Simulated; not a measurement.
# Zero-point energy, heat capacity and entropy of face-centred cubic titanium at 100 K from a 2×2×2 phonon mesh

A cheap phonon calculation for a crystal with one atom in the cell uses a supercell of eight atoms. It gives the frequencies at the zone centre and at a few zone-boundary points, and nothing between them. Anyone comparing the free energies of polymorphs would like to know whether that is enough. The case here is face-centred cubic titanium, not the hexagonal metal that is stable at 100 K and ordinary pressure.

| quantity | symbol | value | unit | origin |
| --- | --- | --- | --- | --- |
| temperature | T | 100 | K | chosen condition |
| atoms in the cell | n | 1 | – | from the cell |

Constants: 0.12398 meV per cm⁻¹; R = 8.3145 J/(mol K).

The frequencies are computed, not measured. The point (0, 0, 0) is called Γ, (0, 0, 0.5) is L and (0, 0.5, 0.5) is X.

Computed frequencies (cm⁻¹) at the irreducible points of the 2×2×2 mesh; q in units of the reciprocal lattice vectors; no macroscopic field at q = 0, where the three acoustic modes are set to zero (computed: unnamed code, DFT LDA, scalar-relativistic, plane waves, norm-conserving pseudopotentials):

| q | points in the star | mode 1 | mode 2 | mode 3 |
| --- | --- | --- | --- | --- |
| (0, 0, 0) | 1 | 0 | 0 | 0 |
| (0, 0, 0.5) | 4 | 80.28 | 80.28 | 182.4 |
| (0, 0.5, 0.5) | 3 | 163.9 | 163.9 | 246.1 |

Summed before rounding, the three frequencies come to 342.9 cm⁻¹ at L and 573.9 cm⁻¹ at X.

## A student's solution for the zero-point energy (contains a mistake)

*Each mode is an oscillator with quantum ħω = hcν̃. I add the quanta over the eight points of the mesh and divide by eight to get the energy of one atom:*

Z = 0.12398 × (1 × 0 + 4 × 342.9 + 3 × 573.9) / 8 = 47.94 meV

*The heat capacity and the entropy follow from the same frequencies.*

## The ground state lies half a quantum up

The weights and the conversion are right, but the energy of each mode is not. The quantum ħω is the spacing between levels, while the ground state lies at ħω/2. The result is therefore twice too large.

A rough check would have shown it. One atom has three modes, so its zero-point energy must be (3/2)ħ⟨ω⟩. The mean frequency on this mesh is about 130 cm⁻¹, or 16 meV, which gives about 24 meV. The heat capacity and the entropy could not have revealed the slip, because a constant energy drops out of both.

## From oscillator levels to thermodynamic functions

In the harmonic approximation the potential energy is cut off after the second order in the displacements. The crystal is then a set of independent oscillators with levels

E_m = ħω(m + ½), m = 0, 1, 2, …

With x = ħω/(k_B T), the partition function of one mode is a geometric series:

z = Σ_m e^(−x(m + ½)) = e^(−x/2) / (1 − e^(−x))

Its free energy is

f = −k_B T ln z = ħω/2 + k_B T ln(1 − e^(−x))

At fixed volume ω does not depend on T, so dx/dT = −x/T. The entropy s = −df/dT, the energy u = f + Ts and the heat capacity c = du/dT become

s = k_B [x/(eˣ − 1) − ln(1 − e^(−x))]

u = ħω/2 + ħω/(eˣ − 1)

c = k_B x²eˣ/(eˣ − 1)²

As T → 0 only ħω/2 is left of u.

## Eight points in place of the Brillouin zone

For the whole crystal, each function g(ω) is averaged over the zone, of volume Ω, and summed over the three branches j:

G = (1/Ω) ∫ Σ_j g(ω_j(**q**)) d³q

The mesh replaces this integral by a weighted sum:

G ≈ (1/8) Σ_q w_q Σ_j g(ω_j(**q**))

These are the modes of the eight-cell supercell. A wave that repeats after two cells along each lattice vector **a**_i obeys e^(2i**q**·**a**_i) = 1, so each component of **q** is 0 or ½. Of the eight combinations, symmetry makes one Γ, four L and three X.

Each point stands for an eighth of the zone. At Γ the three acoustic frequencies are zero, and the three functions behave differently there:

- The zero-point term vanishes.
- For x → 0, eˣ − 1 → x, so c → k_B.
- In the same limit s → k_B(1 − ln x), which diverges.

The divergence belongs to the single point, not to the crystal. In the integral the logarithm is multiplied by the volume element 4πq² dq, and q² ln q goes to zero. In the mesh sum the three modes have to be left out of the entropy. The sum over the other 21 modes is then scaled by 24/21, which gives the region round Γ their average entropy.

## The sums at 100 K

With ν̃ in cm⁻¹ and T in K, x = 1.4388 ν̃/T. Putting each non-zero frequency into c and s gives the sums at each point.

Sums over the modes of non-zero frequency at each point, with x = 1.4388 ν̃/T (arithmetic):

| points in the star | Σ ν̃ (cm⁻¹) | Σ C/k_B | Σ S/k_B |
| --- | --- | --- | --- |
| 1 | 0 | 0 | 0 |
| 4 | 342.9 | 2.372 | 2.100 |
| 3 | 573.9 | 1.669 | 0.8267 |

The zero-point energy, with its factor one half, is

Z = ½ × 0.12398 meV/cm⁻¹ × (1 × 0 + 4 × 342.9 + 3 × 573.9) cm⁻¹ / 8 = 23.97 meV per atom

The heat capacity without the zero-frequency modes is

C′ = 8.3145 × (4 × 2.372 + 3 × 1.669) / 8 = 15.06 J/(mol K)

Counting those three modes as classical adds k_B for each:

C_V = 15.06 + 3 × 8.3145 / 8 = 18.18 J/(mol K)

The scaled entropy is

S = 8.3145 × (4 × 2.100 + 3 × 0.8267) / 8 × 24/(24 − 3) = 12.92 J/(mol K)

| step | symbol | value | unit |
| --- | --- | --- | --- |
| zero-point energy an atom | Z | 23.97 | meV |
| heat capacity a mole of atoms, zero-frequency modes dropped | C' | 15.06 | J/(mol K) |
| heat capacity with the three acoustic modes at q = 0 counted as classical | C_V | 18.18 | J/(mol K) |
| entropy a mole of atoms, renormalised to 3N modes | S | 12.92 | J/(mol K) |

## A mesh that is too soft

The reference is a sum over a dense mesh, interpolated from phonons computed on a 4×4×4 mesh.

The runs behind the computed values (settings):

| task | program | k mesh | q mesh or supercell | cutoff | occupations | volume an atom (Å³) | gap on the mesh (eV) |
| --- | --- | --- | --- | --- | --- | --- | --- |
| phonons by linear response | unnamed code | 16×16×16 | 4×4×4 | 1142.88 eV | methfessel-paxton 0.15 eV | 16.030 | none |

The points Γ, L and X belong to that mesh too. The comparison therefore tests the sampling of the zone, not the density functional.

| quantity | estimate | reference | unit | estimate less reference |
| --- | --- | --- | --- | --- |
| zero-point energy, against the sum over a dense mesh interpolated from the 4×4×4 mesh | 23.97 | 28.08 (a) | meV | −4.11 (−14.6 %) |
| heat capacity without the zero-frequency modes, against the sum over a dense mesh interpolated from the 4×4×4 mesh | 15.06 | 16.94 (a) | J/(mol K) | −1.88 (−11.1 %) |
| heat capacity with them, against the sum over a dense mesh interpolated from the 4×4×4 mesh | 18.18 | 16.94 (a) | J/(mol K) | +1.2 (+7.3 %) |
| entropy, against the sum over a dense mesh interpolated from the 4×4×4 mesh | 12.92 | 11.71 (a) | J/(mol K) | +1.21 (+10.3 %) |

(a) Full calculation: unnamed code, DFT LDA, scalar-relativistic, plane waves, norm-conserving pseudopotentials.

The zero-point energy is too low, while the entropy and the heat capacity with all modes counted are too high. All three errors are those of a crystal with frequencies that are too low. There are two causes to weigh.

The first is the region round Γ. Acoustic frequencies rise in proportion to |**q**|, so the zone centre is the tip of a cone, and the mesh assigns the value at the tip to an eighth of the zone. This lowers Z. It also raises C_V, since k_B is the most a mode can contribute. It cannot explain everything: giving this region the average frequency of the other seven points would add only about 3 meV to Z, and 4.11 meV is missing.

The entropy points to the second cause. Long acoustic waves carry more entropy than the average zone-boundary mode, so leaving them out should make S too small. It is too large, so the boundary points themselves must be too soft on average. The source is L, which has half the weight of the mesh and transverse frequencies about half those at X. It supplies roughly three quarters of the entropy sum. The full calculation shows that L is a soft spot: halfway from L to X even the lowest branch is already about one and a half times as high as at L.

The two heat capacities enclose the reference, but they are not strict bounds. They bracket only the contribution of the region round Γ, not the error made at L.

## What the eight-atom supercell is good for

For this crystal at 100 K, the mesh alone gives the zero-point energy to about 15 %, the entropy to about 10 % and the heat capacity, with the acoustic modes counted, to about 7 %. That is enough for orientation. It is not enough for ranking polymorphs whose zero-point energies differ by less than the 4.11 meV per atom missed here, unless the sampling errors happen to cancel.

The reference has limits of its own. It is harmonic, and between the points of the 4×4×4 mesh it rests on interpolation. In a real sample of this metal the conduction electrons also add a small term, proportional to T, to both the heat capacity and the entropy.

The next step is a direct sum over the 4×4×4 mesh. It reduces the share of Γ from 1/8 to 1/64 and places points between the centre and the boundary. With the frequencies of the full calculation, this sum raises Z and C′, lowers S and the C_V that counts the acoustic modes as classical, and so brings all four close to the reference.

Measured cost of this study's runs, whether or not they are used above (LDA, Ti, 1 atom, k-mesh 16×16×16), all on 4 threads of Arm Neoverse V1, shared host:

| run | cutoff | q-mesh | wall time |
| --- | --- | --- | --- |
| cell relaxation | 420 eV | – | 3.2 s |
| cell relaxation | 1142.9 eV | – | 7.1 s |
| DFPT phonons | 1142.9 eV | 4×4×4 | 4.3 min |

[Starting structures of one or more of these runs were taken from the Crystallography Open Database.]
